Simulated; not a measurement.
# V_N (0) in a 42-atom cell of Si3N4 (P6_3/m)

Wanted: the geometry of V_N at charge 0 in Si3N4 (P6_3/m), and the states that it brings. We take a cell of 42 host atoms with 1 N taken out.

Program: an electronic-structure code. Level of theory: plane-wave PAW DFT, PBEsol and HSE06; relaxation and single points of a defect supercell. Results are calculated unless marked as measured.

This is a report of a sequence of runs, with most program output left out.

### Step 1. The structure

The cell holds 41 atoms: 18 Si and 23 N. Its edges and angles: a = 7.624 Å, b = 7.624 Å, c = 8.731 Å, α = 90.0°, β = 90.0°, γ = 120.0°. It derives from Si3N4 (space group P6_3/m). Nearest the centre at fractional (0.670, 0.700, 0.417): Si5 at 1.74 Å, Si19 at 1.74 Å, Si17 at 1.74 Å, N22 at 2.78 Å, N27 at 2.82 Å, N14 at 2.82 Å, N9 at 2.82 Å, N23 at 2.82 Å.

Structure file:

```xyz
41
Lattice="7.6245 0.0000 0.0000 -3.8122 6.6030 0.0000 0.0000 0.0000 8.7308" Properties=species:S:1:pos:R:3 pbc="T T T"
Si   -1.3768    5.4544    2.1827
Si    2.2124    1.5348    0.7276
Si    4.0352    3.9196    0.7276
Si   -0.2230    2.6834    2.1827
Si    1.5999    5.0681    2.1827
Si    5.1891    1.1485    0.7276
N     0.0000    4.4020    2.1827
N     3.8122    2.2010    0.7276
N     4.8445    4.4239    2.1827
N    -1.4090    6.4074    0.7276
N     2.4413    4.6195    0.7276
N     1.3710    1.9835    2.1827
N    -1.0323    2.1790    0.7276
N     5.2212    0.1956    2.1827
Si   -1.3768    5.4544    5.0929
Si    2.2124    1.5348    3.6378
Si    4.0352    3.9196    3.6378
Si   -0.2230    2.6834    5.0929
Si    1.5999    5.0681    5.0929
Si    5.1891    1.1485    3.6378
N     0.0000    4.4020    5.0929
N     3.8122    2.2010    3.6378
N     4.8445    4.4239    5.0929
N    -1.4090    6.4074    3.6378
N     1.3710    1.9835    5.0929
N    -1.0323    2.1790    3.6378
N     5.2212    0.1956    5.0929
Si   -1.3768    5.4544    8.0032
Si    2.2124    1.5348    6.5481
Si    4.0352    3.9196    6.5481
Si   -0.2230    2.6834    8.0032
Si    1.5999    5.0681    8.0032
Si    5.1891    1.1485    6.5481
N     0.0000    4.4020    8.0032
N     3.8122    2.2010    6.5481
N     4.8445    4.4239    8.0032
N    -1.4090    6.4074    6.5481
N     2.4413    4.6195    6.5481
N     1.3710    1.9835    8.0032
N    -1.0323    2.1790    6.5481
N     5.2212    0.1956    8.0032
```

Known beforehand: the electronic dielectric constant, (4.29, 4.29, 4.37), and the static one, (8.29, 8.29, 8.25), from a response run on this crystal (DFPT, PBEsol) at that run's own cell.

The cell's shortest repeat is 7.6 Å.

Spin is on, and the cell's moment is fixed at 1 μB.

### Step 2. Relaxation, PBEsol

Random displacements of about 0.04 Å break the site symmetry at the start, so that the relaxation can reach a distorted minimum if there is one. Forces are taken at one point at (¼, ¼, ¼). The electron count is odd, so at least one spin is unpaired; this run locks the moment at 1 μB.

Contents of q0_M1.relax/input.yaml:

```yaml
crystal:
  lattice:
    - [7.62445725, 0.0, 0.0]
    - [-3.81222863, 6.60297367, 0.0]
    - [0.0, 0.0, 2.91025578]
  atoms:
    - { symbol: Si, position: [0.232445, 0.826056, 0.75] }
    - { symbol: Si, position: [0.40639, 0.232445, 0.25] }
    - { symbol: Si, position: [0.826056, 0.59361, 0.25] }
    - { symbol: Si, position: [0.173944, 0.40639, 0.75] }
    - { symbol: Si, position: [0.59361, 0.767555, 0.75] }
    - { symbol: Si, position: [0.767555, 0.173944, 0.25] }
    - { symbol: "N", position: [0.333333, 0.666667, 0.75] }
    - { symbol: "N", position: [0.666667, 0.333333, 0.25] }
    - { symbol: "N", position: [0.970384, 0.669991, 0.75] }
    - { symbol: "N", position: [0.300393, 0.970384, 0.25] }
    - { symbol: "N", position: [0.669991, 0.699607, 0.25] }
    - { symbol: "N", position: [0.330009, 0.300393, 0.75] }
    - { symbol: "N", position: [0.029616, 0.330009, 0.25] }
    - { symbol: "N", position: [0.699607, 0.029616, 0.75] }
  supercell: [1, 1, 3]
  defects: [{ vacancy: 24 }]
basis:
  ecutwfc: 420
  xc_grid: 2
hamiltonian:
  xc: pbesol
  pseudopotentials: { kind: paw, paw: { folder: soft_1 }, xc_functional: pbe }
kpoints:
  mp_grid: { grid: [1, 1, 1], shift: [0.25, 0.25, 0.25] }
magnetization:
  spin_polarized: true
  initial_magnetization: 1
  spin_locking: { lock_magnetization: hard }
scf:
  occupations: { method: fixed }
  max_iter: 100
output:
  forces: true
  charged_corrections:
    epsilon: [4.29, 4.29, 4.37]
    static_epsilon: [8.29, 8.29, 8.25]
    defect_position: [0.669991, 0.699607, 0.416667]
relax:
  f_tol: 0.02
  max_steps: 60
  random_displacement: { amplitude: 0.04, seed: 773 }
checkpoint:
  write: "../q0_M1.relax.run"
  compress: false
  write_wavefunctions: true
  write_every: 100000
```

Started as:

```bash
$ dft run input.yaml --threads 8 --pin off --max-ram 18841MiB --backend cpu --events-out ev --progress --plain --runs-dir out
```

The job ended after 17 s (8 threads of Arm Neoverse V1, shared host; peak memory 0.95 GiB).

The steps of the relaxation:

```tsv
step	energy less that of the first step (eV)	largest force component (eV/Å)
1	0.0000	2.3835
2	-1.0055	1.2638
3	-1.4110	0.4553
4	-1.4567	0.1202
5	-1.4597	0.0308
6	-1.4600	0.0191
```

The atoms that moved most (Å, from the sites as typed, ahead of the random displacement, the mean shift of all atoms taken out):

```tsv
atom	dx	dy	dz	length
Si5	0.193	-0.094	0.123	0.248
N23	-0.164	0.079	-0.109	0.212
Si17	-0.079	0.037	-0.171	0.192
N9	0.114	-0.026	-0.078	0.140
N7	0.121	-0.015	0.070	0.140
N21	-0.112	0.002	0.067	0.131
N14	0.087	-0.060	0.065	0.124
Si19	-0.112	0.021	0.017	0.115
```

The largest force component ends at 0.0191 eV/Å, within the tolerance of 0.02 eV/Å. The energy fell by 1.46 eV, counted from the randomly displaced start.

Neighbours of the ideal centre at the end:

```tsv
atom	distance (Å)
Si5	1.527
Si17	1.661
Si19	1.814
N23	2.612
N14	2.709
N7	2.715
N22	2.749
N27	2.865
N38	2.911
```

### Step 3. Single point on the relaxed structure

The energy is taken again at the zone centre alone, on the same structure.

The sampling is now the zone centre alone.

Contents of q0_M1.gamma/input.yaml:

```yaml
crystal:
  checkpoint: "../q0_M1.relax.run"
  host: checkpoint
basis:
  ecutwfc: 420
  xc_grid: 2
hamiltonian:
  xc: pbesol
  pseudopotentials: { kind: paw, paw: { folder: soft_1 }, xc_functional: pbe }
kpoints:
  mp_grid: { grid: [1, 1, 1] }
magnetization:
  spin_polarized: true
  initial_magnetization: 1
  spin_locking: { lock_magnetization: hard }
scf:
  occupations: { method: fixed }
  max_iter: 100
output:
  forces: true
  charged_corrections:
    epsilon: [4.29, 4.29, 4.37]
    static_epsilon: [8.29, 8.29, 8.25]
    defect_position: [0.669991, 0.699607, 0.416667]
  eigenvalues: true
checkpoint:
  read: "../q0_M1.relax.run"
  write: "../q0_M1.gamma.run"
  compress: false
  write_wavefunctions: false
  write_every: 100000
```

Wall time 2.8 s (8 threads); peak memory 0.68 GiB.

Under PBEsol at the zone centre alone the largest force component on this structure is 0.35 eV/Å, so it isn't at rest in these settings. Filled and empty levels lie 0.79 eV apart.

The largest moments in the atoms' spheres: Si19 0.08, N11 0.04, N21 0.04, N27 0.04, N9 0.03, N38 0.03 μB.

### Step 4. Single point

This run also reports how far each state near the gap is spread, and the spin density at the nuclei.

The sampling is now one point at (¼, ¼, ¼).

q0_M1.quarter/input.yaml, as its differences from q0_M1.gamma/input.yaml of step 3:

```diff
@@ -10,3 +10,3 @@
 kpoints:
-  mp_grid: { grid: [1, 1, 1] }
+  mp_grid: { grid: [1, 1, 1], shift: [0.25, 0.25, 0.25] }
 magnetization:
@@ -25,5 +25,11 @@
   eigenvalues: true
+  eigenstates: { localisation: true }
+  populations: true
+  efg: {}
+  write_density: true
+  write_potential: true
+  volumetric_format: npy
 checkpoint:
   read: "../q0_M1.relax.run"
-  write: "../q0_M1.gamma.run"
+  write: "../q0_M1.quarter.run"
   compress: false
```

Wall time 4.9 s (8 threads); peak memory 0.89 GiB.

States next to the filling edge at the first k-point, on the run's own zero (eigenstates.tsv). The participation number counts the atoms that a state is spread over, of 41; bands count from 0.

```tsv
spin	band	energy (eV)	occupation	participation	largest share on	share
down	87	6.866	1.00	17.5	N14	0.14
down	88	7.031	1.00	18.2	N41	0.14
down	89	7.161	1.00	14.8	N38	0.19
down	90	7.332	1.00	19.5	N8	0.10
down	91	7.434	1.00	7.3	N7	0.28
down	92	7.516	1.00	11.6	N35	0.16
down	93	10.083	0.00	6.9	Si19	0.31
down	94	11.418	0.00	9.1	Si5	0.21
down	95	11.969	0.00	13.1	Si17	0.18
down	96	12.777	0.00	36.6	Si20	0.05
down	97	12.918	0.00	33.3	Si1	0.06
up	88	6.997	1.00	18.2	N41	0.14
up	89	7.124	1.00	15.5	N38	0.18
up	90	7.289	1.00	20.6	N11	0.10
up	91	7.384	1.00	6.8	N7	0.25
up	92	7.491	1.00	10.0	N8	0.18
up	93	9.316	1.00	7.1	Si19	0.30
up	94	11.211	0.00	9.0	Si5	0.22
up	95	11.822	0.00	12.3	Si17	0.18
up	96	12.720	0.00	35.7	Si20	0.06
up	97	12.901	0.00	33.3	Si1	0.06
up	98	13.029	0.00	30.0	Si18	0.08
```

Under PBEsol at one point at (¼, ¼, ¼), the highest filled state is spin up, spread over 7 of 41 atoms, and the lowest empty one, 0.77 eV above it, is spin down, spread over 7 of 41 atoms.

Valence electrons by atom (Löwdin), nearest atoms first, with the excess over far atoms of the same element, which can also hold differences between inequivalent host sites (the log counts sites from 0):

```tsv
atom	distance from the centre (Å)	electrons	excess
Si5	1.53	3.034	0.382
Si17	1.66	2.955	0.303
Si19	1.81	3.024	0.372
N23	2.61	5.875	-0.026
N14	2.71	5.874	-0.027
N7	2.72	5.880	-0.021
N22	2.75	5.890	-0.011
N27	2.86	5.879	-0.022
```

The largest moments in the atoms' spheres: Si19 0.09, N21 0.05, N9 0.04, N27 0.03, Si17 0.03, N11 0.03 μB.

Isotropic hyperfine couplings from the contact spin densities (Fermi contact term with core polarisation, no dipolar part), the largest:

```tsv
atom	isotope	distance from the centre (Å)	contact spin density (e/Å³)	A (MHz)
Si19	29Si	1.81	5.06	-666.7
Si17	29Si	1.66	1.66	-219.2
Si32	29Si	4.44	0.326	-42.9
Si5	29Si	1.53	0.219	-28.8
Si33	29Si	4.44	0.146	-19.2
N11	14N	2.93	0.374	17.9
N27	14N	2.86	0.366	17.5
N38	14N	2.91	0.332	15.9
N21	14N	2.98	0.265	12.7
N9	14N	2.96	0.263	12.6
```

Spin density in the ac plane at fractional y = 0.700, through the centre, with atoms of Si and N within 0.45 Å of it.

Values in e/Å³, 13 rows by 16 columns, each cell a mean:
```
0.00 0.00 0.00 0.00 0.00 0.00 0.00 0.00 0.00 0.01 0.01 0.01 0.00 0.00 0.00 0.00
0.00 0.00 0.00 0.00 0.00 0.00 0.00 0.00 0.00 0.01 0.01 0.01 0.00 0.00 0.00 0.00
0.00 0.00 0.00 0.00 0.00 0.00 0.00 0.00 0.00 0.00 0.02 0.01 0.00 0.00 0.00 0.00
0.00 0.00 0.00 0.01 0.01 0.00 0.00 0.00 0.00 0.01 0.04 0.02 0.00 0.00 0.00 0.00
0.00 0.00 0.01 0.01 0.02 0.01 0.01 0.00 0.00 0.01 0.01 0.00 0.00 0.00 0.00 0.00
0.00 0.00 0.00 0.00 0.01 0.06 0.05 0.00 0.04 0.11 0.10 0.04 0.01 0.00 0.00 0.00
0.00 0.00 0.00 0.00 0.00 0.01 0.00 0.02 0.10 0.15 0.09 0.02 0.00 0.00 0.00 0.00
0.00 0.00 0.00 0.00 0.00 0.00 0.00 0.01 0.04 0.03 0.01 0.00 0.02 0.02 0.01 0.00
0.01 0.00 0.00 0.00 0.00 0.00 0.00 0.00 0.00 0.00 0.02 0.06 0.08 0.05 0.01 0.01
0.02 0.01 0.01 0.00 0.00 0.00 0.00 0.00 0.00 0.01 0.04 0.06 0.04 0.02 0.01 0.07
0.01 0.01 0.01 0.00 0.00 0.00 0.00 0.00 0.00 0.00 0.01 0.01 0.00 0.00 0.00 0.01
0.00 0.00 0.00 0.00 0.00 0.00 0.00 0.00 0.00 0.01 0.05 0.03 0.00 0.00 0.00 0.00
0.00 0.00 0.00 0.00 0.00 0.00 0.00 0.00 0.00 0.00 0.01 0.01 0.00 0.00 0.00 0.00
```
Columns run along a (7.6 Å), rows up along c (8.7 Å). Atoms in or near the plane, at fractional coordinates: Si at (0.61, 0.26), N at (0.35, 0.26), N at (0.98, 0.24), N at (0.68, 0.08), N at (0.32, 0.59), N at (0.95, 0.57), Si at (0.59, 0.92), N at (0.33, 0.92), N at (0.97, 0.91), N at (0.66, 0.75).

Valence density in the ac plane at fractional y = 0.700, through the centre, with atoms of Si and N within 0.45 Å of it. It is the smooth field of the valence electrons, not physical close to the nuclei.

Values in e/Å³, 13 rows by 16 columns, each cell a mean:
```
2.1 0.9 0.4 0.5 1.4 2.8 2.3 0.9 0.4 0.3 0.5 0.3 0.2 0.2 0.9 2.3
2.3 1.0 0.4 0.4 1.1 2.2 1.8 0.8 0.4 0.5 0.6 0.4 0.2 0.3 1.0 2.5
0.4 0.2 0.1 0.1 0.2 0.3 0.3 0.2 0.3 1.3 2.5 2.0 0.7 0.3 0.4 0.6
0.2 0.1 0.1 0.1 0.2 0.3 0.2 0.2 0.3 1.4 2.9 2.4 0.9 0.4 0.3 0.3
1.0 0.4 0.2 0.4 1.3 2.1 1.4 0.6 0.3 0.6 0.8 0.5 0.3 0.3 1.0 1.6
2.4 0.8 0.3 0.6 1.8 2.9 2.0 0.8 0.3 0.3 0.3 0.2 0.1 0.4 1.8 3.3
0.8 0.3 0.2 0.2 0.4 0.6 0.4 0.3 0.3 0.3 0.3 0.2 0.2 0.3 0.9 1.3
0.2 0.1 0.1 0.1 0.1 0.1 0.1 0.1 0.2 0.2 0.3 0.3 0.3 0.3 0.3 0.3
0.8 0.4 0.2 0.2 0.5 1.1 1.1 0.6 0.4 0.3 0.4 0.4 0.4 0.3 0.5 0.8
2.9 1.5 0.5 0.4 1.1 2.9 3.0 1.3 0.5 0.2 0.3 0.3 0.2 0.2 0.8 2.4
1.7 0.8 0.3 0.2 0.5 1.1 1.1 0.5 0.3 0.5 1.0 0.8 0.3 0.2 0.6 1.5
0.3 0.1 0.1 0.1 0.1 0.1 0.1 0.1 0.2 1.0 2.9 2.9 1.2 0.4 0.3 0.4
0.4 0.2 0.1 0.2 0.3 0.5 0.4 0.2 0.3 0.9 2.1 2.0 0.9 0.4 0.4 0.5
```
Columns run along a (7.6 Å), rows up along c (8.7 Å). Atoms in or near the plane, at fractional coordinates: Si at (0.61, 0.26), N at (0.35, 0.26), N at (0.98, 0.24), N at (0.68, 0.08), N at (0.32, 0.59), N at (0.95, 0.57), Si at (0.59, 0.92), N at (0.33, 0.92), N at (0.97, 0.91), N at (0.66, 0.75).

Electrostatic potential energy in the ac plane at fractional y = 0.700, through the centre, with atoms of Si and N within 0.45 Å of it. With pseudopotentials it is smooth inside the atoms' cores, unlike the true potential.

Ten even steps from '0' (-40 eV) to '9' (12 eV), each cell a mean:
```
478778524752358999874
057666201532237999840
157677413742248999850
588888878875567898875
899999999998632687668
999999999998500375347
899999999998510475357
898889889877655887678
688777325753368998854
267665102632258999720
167676314742368999710
588888878875689999853
999999999998899987678
999999999999999975357
999999999998889974347
899889988986468986568
478778623662226898875
037667400452325899961
037667522663236899961
578888888987667898886
899999999999742487668
899999999999710166447
899999999998720276457
898889989987665788778
```
Columns run along a (7.6 Å; values clipped at the 3rd and 97th percentile), rows up along c (8.7 Å). Atoms in or near the plane, at fractional coordinates: Si at (0.61, 0.26), N at (0.35, 0.26), N at (0.98, 0.24), N at (0.68, 0.08), N at (0.32, 0.59), N at (0.95, 0.57), Si at (0.59, 0.92), N at (0.33, 0.92), N at (0.97, 0.91), N at (0.66, 0.75).

### Step 5. Single point

Defect states can disperse in a cell of this size, so the energy is taken again at a 2×2×2 shifted mesh, on the relaxed structure.

The sampling is now a 2×2×2 shifted mesh.

Contents of q0_M1.mesh/input.yaml:

```yaml
crystal:
  checkpoint: "../q0_M1.relax.run"
  host: checkpoint
basis:
  ecutwfc: 420
  xc_grid: 2
hamiltonian:
  xc: pbesol
  pseudopotentials: { kind: paw, paw: { folder: soft_1 }, xc_functional: pbe }
kpoints:
  mp_grid: { grid: [2, 2, 2], shift: [0.5, 0.5, 0.5] }
magnetization:
  spin_polarized: true
  initial_magnetization: 1
  spin_locking: { lock_magnetization: hard }
scf:
  occupations: { method: fixed }
  max_iter: 100
output:
  forces: true
  charged_corrections:
    epsilon: [4.29, 4.29, 4.37]
    static_epsilon: [8.29, 8.29, 8.25]
    defect_position: [0.669991, 0.699607, 0.416667]
  eigenvalues: true
checkpoint:
  read: "../q0_M1.relax.run"
  write: "../q0_M1.mesh.run"
  compress: false
  write_wavefunctions: false
  write_every: 100000
```

It took 14 s on 8 threads; peak memory 2.3 GiB; 1.8 min of CPU time.

Under PBEsol at a 2×2×2 shifted mesh the largest force component on this structure is 0.14 eV/Å, so it isn't at rest in these settings. Filled and empty levels lie 0.74 eV apart.

The largest moments in the atoms' spheres: Si19 0.08, N21 0.05, N9 0.04, N27 0.03, Si17 0.03, N11 0.03 μB.

(Continued in part 2 of 2.)

[Logs are printed without paths, hosts, clocks, repeated set-up lines and the standing remarks that a program may print on its own settings, such as how far it seeks lower states.]

[Hosts, paths, dates, database ids (printed as entryN), source tags and the programs' standing remarks are cut or masked in the printed files.]

[A defect's name tells the site on which it was built; relaxed atoms can leave that site.]

[For some hosts the program warned that the k-mesh of the response run may be too coarse for force constants and the static dielectric constant; such warnings are not shown here.]
